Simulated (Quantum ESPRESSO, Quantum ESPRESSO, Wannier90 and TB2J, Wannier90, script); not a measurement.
# KTiS2: a test of exchange couplings that could not be completed

Aim: exchange couplings of KTiS2 from a Wannier model, and a test of them on the energies of other orders.

Method: PBE, plane waves, collinear spins, in Quantum ESPRESSO, Wannier90 and TB2J.

### Step 1. Set-up

Symmetry: R-3m, No. 166, trigonal system. Conventional cell: a = 3.663 Å, b = 3.663 Å, c = 21.891 Å, α = 90.00°, β = 90.00°, γ = 120.00°. Nearest to K lie 6 S at 3.10 Å. Nearest to Ti lie 6 S at 2.52 Å. S has 3 Ti at 2.52 Å and 3 K at 3.10 Å nearest. Farther neighbours and most contacts between anions are not listed.

Coordinates:

```cif
data_structure
_symmetry_space_group_name_H-M 'P 1'
_symmetry_Int_Tables_number 1
_cell_length_a 7.5971
_cell_length_b 7.5971
_cell_length_c 7.5971
_cell_angle_alpha 27.897
_cell_angle_beta 27.897
_cell_angle_gamma 27.897
_cell_volume 84.77
loop_
_atom_site_label
_atom_site_type_symbol
_atom_site_fract_x
_atom_site_fract_y
_atom_site_fract_z
_atom_site_occupancy
K1 K 0.50000 0.50000 0.50000 1
Ti2 Ti 0.00000 0.00000 0.00000 1
S3 S 0.72947 0.72947 0.72947 1
S4 S 0.27053 0.27053 0.27053 1
```

The cell is taken from the Materials Project. The cell comes from a database of computed structures and need not be a phase that has been made.

### Step 2. Collinear state

Isotropic couplings come from the two spin channels of a collinear state, so this run has no spin–orbit coupling. It also sets the energy scale for the windows.

Starting order: parallel moments.

Contents of scf.in:

```
&control
  calculation = 'scf', prefix = 'w', outdir = './tmp', pseudo_dir = './pseudo'
/
&system
  ibrav = 0, nat = 4, ntyp = 3
  ecutwfc = 71
  occupations = 'smearing', smearing = 'fd', degauss = 0.003675
  nbnd = 25
  nspin = 2
  starting_magnetization(2) = 0.125
/
&electrons
  conv_thr = 1e-09, mixing_beta = 0.4, mixing_mode = 'plain', electron_maxstep = 100
/
CELL_PARAMETERS angstrom
 1.83127795 1.05728882 7.29687015
 -1.83127795 1.05728882 7.29687015
 0.00000000 -2.11457764 7.29687015
ATOMIC_SPECIES
 K 1.0 K.upf
 Ti 1.0 Ti.upf
 S 1.0 S.upf
ATOMIC_POSITIONS crystal
 K 0.50000000 0.50000000 0.50000000
 Ti 0.00000000 0.00000000 0.00000000
 S 0.72947400 0.72947400 0.72947400
 S 0.27052600 0.27052600 0.27052600
K_POINTS automatic
 7 7 7 0 0 0
```

On the command line:

```bash
$ OMP_NUM_THREADS=1 mpirun -n 4 pw.x -nk 4 -in scf.in > scf.out
```

Output:

```text
[excerpt: banner, timings and solver notes left out]
Program PWSCF v.7.5 starts
     bravais-lattice index     =            0
     lattice parameter (alat)  =      14.3564  a.u.
     unit-cell volume          =     572.0479 (a.u.)^3
     number of atoms/cell      =            4
     number of atomic types    =            3
     number of electrons       =        33.00
     number of Kohn-Sham states=           25
     kinetic-energy cutoff     =      71.0000  Ry
     charge density cutoff     =     284.0000  Ry
     scf convergence threshold =      1.0E-09
     mixing beta               =       0.4000
     number of iterations used =            8  plain     mixing
     Exchange-correlation= PBE
                           (   1   4   3   4   0   0   0)
     celldm(1)=  14.356416  celldm(2)=   0.000000  celldm(3)=   0.000000
     celldm(4)=   0.000000  celldm(5)=   0.000000  celldm(6)=   0.000000
     crystal axes: (cart. coord. in units of alat)
               a(1) = (   0.241050   0.139170   0.960482 )
               a(2) = (  -0.241050   0.139170   0.960482 )
               a(3) = (   0.000000  -0.278341   0.960482 )
     reciprocal axes: (cart. coord. in units 2 pi/alat)
               b(1) = (  2.074259  1.197574  0.347048 )
               b(2) = ( -2.074259  1.197574  0.347048 )
               b(3) = (  0.000000 -2.395148  0.347048 )
     PseudoPot. # 1 for K  read from file:
     ./pseudo/K.upf
     Pseudo is Norm-conserving + core correction, Zval =  9.0
     Generated using ONCVPSP code by D. R. Hamann
     PseudoPot. # 2 for Ti read from file:
     ./pseudo/Ti.upf
     Pseudo is Norm-conserving + core correction, Zval = 12.0
     Generated using ONCVPSP code by D. R. Hamann
     PseudoPot. # 3 for S  read from file:
     ./pseudo/S.upf
     Pseudo is Norm-conserving + core correction, Zval =  6.0
     Generated using ONCVPSP code by D. R. Hamann
     atomic species   valence    mass     pseudopotential
     K                 9.00     1.00000     K ( 1.00)
     Ti               12.00     1.00000     Ti( 1.00)
     S                 6.00     1.00000     S ( 1.00)
     Starting magnetic structure
     atomic species   magnetization
     K               0.000
     Ti              0.125
     S               0.000
[... cut ...]
          k =-0.2963 1.5397 0.1487 (  5781 PWs)   bands (ev):
   -48.9768 -25.3264 -25.2942 -25.0525 -22.5965  -6.4777  -6.1606  -6.1058
    -4.4863  -4.1566   3.4636   3.8058   4.7257   5.0256   5.4711   5.8680
     8.9828   9.6617   9.9704  10.8601  11.0541  12.2960  13.0768  14.1257
    14.2143
          k = 1.4816 0.8554-0.1983 (  5782 PWs)   bands (ev):
   -48.9780 -25.3150 -25.2851 -25.0558 -22.6138  -6.3833  -6.2506  -6.0413
    -4.6658  -4.2373   3.6850   3.8921   4.8661   5.1472   6.1039   6.1210
     8.7055   9.7570   9.9620  10.6260  10.9164  12.1616  13.1477  13.7517
    14.4411
          k =-0.0000-0.0000 0.4462 (  5788 PWs)   bands (ev):
   -48.9808 -25.2762 -25.2762 -25.0633 -22.6537  -6.5605  -5.9665  -5.9665
    -5.0140  -4.4347   3.5777   5.0310   5.0310   5.4953   6.9473   6.9473
     9.0744   9.0744   9.6743  11.1075  11.1493  11.1493  12.9642  13.9006
    14.3000
          k =-0.0000 2.0530 0.1487 (  5769 PWs)   bands (ev):
   -48.9800 -25.2882 -25.2790 -25.0610 -22.6415  -6.4708  -6.1023  -5.9898
    -4.8972  -4.3828   3.7174   4.3773   5.0730   6.0278   6.0364   6.6112
     9.0343   9.4126   9.9018  10.4601  10.9603  11.6056  13.7256  13.8041
    14.2302
     the Fermi energy is     8.4973 ev
!    total energy              =    -223.36764193 Ry
     estimated scf accuracy    <          6.6E-10 Ry
     smearing contrib. (-TS)   =      -0.00104235 Ry
     internal energy E=F+TS    =    -223.36659958 Ry
     The total energy is F=E-TS. E is the sum of the following terms:
     one-electron contribution =     -88.98106032 Ry
     hartree contribution      =      55.77130082 Ry
     xc contribution           =     -43.10237304 Ry
     ewald contribution        =    -147.05446704 Ry
     total magnetization       =     0.94 Bohr mag/cell
     absolute magnetization    =     1.07 Bohr mag/cell
     convergence has been achieved in  13 iterations
     XML data file, charge density, pseudopotentials, collected wavefunctions
     Called by init_run:
     Called by electrons:
     Called by c_bands:
     Called by *egterg:
     Called by h_psi:
                                        0.00s GPU  (    1383 calls)
     General routines
     Parallel routines
=------------------------------------------------------------------------------=
   JOB DONE.
=------------------------------------------------------------------------------=
=------------------------------------------------------------------------------=
   JOB DONE.
=------------------------------------------------------------------------------=
```

Wall time 3.2 min (4 MPI ranks of Arm Neoverse V2, shared host); 13 min of CPU time.

Read from the output:

```
Fermi energy           : 8.497 eV
magnetization          : 0.94 μB
absolute magnetization : 1.07 μB
```

Spin moment in the sphere by atom:

```csv
atom,spin moment in the sphere (μB)
K1,0.004
Ti2,0.717
S3,-0.017
S4,-0.017
```

The run ends ferromagnetic, in the typed pattern.

### Step 3. States on the Wannier mesh

This interface needs every point of a uniform mesh, without symmetry, and many empty states for the outer window.

Contents of nscf.in:

```
&control
  calculation = 'nscf', prefix = 'w', outdir = './tmp', pseudo_dir = './pseudo', verbosity = 'low'
/
&system
  ibrav = 0, nat = 4, ntyp = 3
  ecutwfc = 71
  occupations = 'smearing', smearing = 'fd', degauss = 0.003675
  nbnd = 31
  nspin = 2
  starting_magnetization(2) = 0.125
  nosym = .true., noinv = .true.
/
&electrons
  conv_thr = 1e-09, mixing_beta = 0.4, mixing_mode = 'plain', electron_maxstep = 100, diago_full_acc = .true.
/
CELL_PARAMETERS angstrom
 1.83127795 1.05728882 7.29687015
 -1.83127795 1.05728882 7.29687015
 0.00000000 -2.11457764 7.29687015
ATOMIC_SPECIES
 K 1.0 K.upf
 Ti 1.0 Ti.upf
 S 1.0 S.upf
ATOMIC_POSITIONS crystal
 K 0.50000000 0.50000000 0.50000000
 Ti 0.00000000 0.00000000 0.00000000
 S 0.72947400 0.72947400 0.72947400
 S 0.27052600 0.27052600 0.27052600
K_POINTS crystal
125
 0.0000000000 0.0000000000 0.0000000000 0.00800000
 0.0000000000 0.0000000000 0.2000000000 0.00800000
 0.0000000000 0.0000000000 0.4000000000 0.00800000
 ... (the rest of the uniform mesh)
```

On the command line:

```bash
$ OMP_NUM_THREADS=1 mpirun -n 4 pw.x -nk 4 -in nscf.in > nscf.out
```

Output:

```text
[excerpt: banner, timings and solver notes left out]
[banner, memory and clock lines left out]
     bravais-lattice index     =            0
     lattice parameter (alat)  =      14.3564  a.u.
     unit-cell volume          =     572.0479 (a.u.)^3
     number of atoms/cell      =            4
     number of atomic types    =            3
     number of electrons       =        33.00
     number of Kohn-Sham states=           31
     kinetic-energy cutoff     =      71.0000  Ry
     charge density cutoff     =     284.0000  Ry
[...]
new r_m :   0.1370 (alat units)  1.9661 (a.u.) for type    3
     The potential is recalculated from file :
     ./tmp/w.save/charge-density
     Starting wfcs are   23 randomized atomic wfcs +    8 random wfcs
     Band Structure Calculation
     End of band structure calculation
     Number of k-points >= 100: set verbosity='high' to print the bands.
     the Fermi energy is     8.4850 ev
     (compare with:     8.4973 eV, computed in scf)
     XML data file, pseudopotentials, collected wavefunctions
                                        0.00s GPU  (    4320 calls)
                                        0.00s GPU  (    4320 calls)
```

Run time: 9.3 min. Hardware: 4 MPI ranks; 37 min of CPU time.

### Step 4. The interface to Wannier90, spin up

Overlaps and projections are written for Wannier90; the same call with spin_component = 'down' serves the other channel.

Contents of pw2wan.in:

```
&inputpp
  outdir = './tmp', prefix = 'w', seedname = 'w_up'
  write_mmn = .true., write_amn = .true., spin_component = 'up'
/
```

On the command line:

```bash
$ OMP_NUM_THREADS=1 mpirun -n 4 pw2wannier90.x -in pw2wan.in > pw2wannier90_up.out
```

Output:

```text
[excerpt: banner, timings and solver notes left out]
[banner, memory and clock lines left out]
     Reading nscf_save data
     ./tmp/w.save/
     IMPORTANT: XC functional enforced from input :
     Exchange-correlation= PBE
                           (   1   4   3   4   0   0   0)
     Any further DFT definition will be discarded
     Please, verify this is what you really want
     Reading collected, re-writing distributed wavefunctions
      Spin CASE ( up )
  Wannier mode is: standalone
  -----------------
  *** Reading nnkp
  -----------------
[...]
[... cut ...]
    0.000000    0.000000    0.779518  1  2  1    1.000000
    0.000000    0.000000    0.779518  1  3  1    1.000000
  Reading data about k-point neighbours
  All neighbours are found
  Opening pp-files
  *** Compute  A projections
  Number of local k points =      250
  AMN calculated
  ---------------
  *** Compute  M
  ---------------
  Number of local k points =      250
  MMN calculated
  *** Orbital terms are not computed
  *** SHC terms are not computed
  ----------------
  *** Write bands
  ----------------
  *** Plot info is not printed
  *** Parity info is not printed
  ------------
  *** Stop pp
  ------------
     Internal routines:
     Internal routines:
```

Run time: 37 s. Hardware: 4 MPI ranks.

### Step 5. Subspace and localisation, spin up

Wannier90 first disentangles the subspace, then fixes the gauge.

Contents of w_up.win:

```
num_wann = 14
num_bands = 23
exclude_bands = 1-8
dis_win_max = 16.98
dis_froz_max = 11.5
dis_num_iter = 200
dis_conv_tol = 1e-7
dis_mix_ratio = 0.8
num_iter = 100
conv_tol = 1e-6
conv_window = 4
num_print_cycles = 50
guiding_centres = true
write_hr = true
write_xyz = true
begin projections
f=0.000000,0.000000,0.000000:s;d
f=0.729474,0.729474,0.729474:s;p
f=0.270526,0.270526,0.270526:s;p
end projections
begin unit_cell_cart
ang
 1.83127795 1.05728882 7.29687015
 -1.83127795 1.05728882 7.29687015
 0.00000000 -2.11457764 7.29687015
end unit_cell_cart
begin atoms_frac
K 0.50000000 0.50000000 0.50000000
Ti 0.00000000 0.00000000 0.00000000
S 0.72947400 0.72947400 0.72947400
S 0.27052600 0.27052600 0.27052600
end atoms_frac
mp_grid = 5 5 5
begin kpoints
 0.0000000000 0.0000000000 0.0000000000
 0.0000000000 0.0000000000 0.2000000000
 0.0000000000 0.0000000000 0.4000000000
 ... (the rest of the uniform mesh)
end kpoints
```

On the command line:

```bash
$ OMP_NUM_THREADS=1 mpirun -n 4 wannier90.x w_up > wannier90_up.out
```

Output:

```text
[excerpt: banners, tables of k-points and intermediate centres left out]
                                    SYSTEM
                                    ------
                              Lattice Vectors (Ang)
                    a_1     1.831278   1.057289   7.296870
                    a_2    -1.831278   1.057289   7.296870
                    a_3     0.000000  -2.114578   7.296870
                   Unit Cell Volume:      84.76875  (Ang^3)
                        Reciprocal-Space Vectors (Ang^-1)
                    b_1     1.715519   0.990456   0.287027
[...]
 All done: wannier90 exiting
```

Wannier90's subspace iteration was stopped at its cap, which is common practice; the check of the interpolation is the first test of the model.

Read from the output:

```yaml
gauge_invariant_spread: 21.79 Å²
diagonal_spread: 0.9024 Å²
off_diagonal_spread: 3.995 Å²
total_spread: 26.68 Å²
```

Interpolated by postw90 (geninterp) along a path through the zone, the model misses the run's bands near the Fermi energy by 8.5 meV r.m.s. (32 meV at most).

(Continued in part 2 of 2.)

[Logs and program files are shortened in this print: banners, set-up blocks, solver, clock and traceback lines can be left out without a mark of their own.]

[Logs are printed without paths, hosts, clocks, repeated set-up lines and the standing remarks that a program may print on its own settings, such as how far it seeks lower states.]

[Hosts, paths, dates, database ids (printed as entryN), source tags and the programs' standing remarks are cut or masked in the printed files.]

[Where a cell is said to come from a database of computed structures, the database is the Materials Project.]

[Lattice constants of own cells that a recipe calls measured were typed without a cited source.]
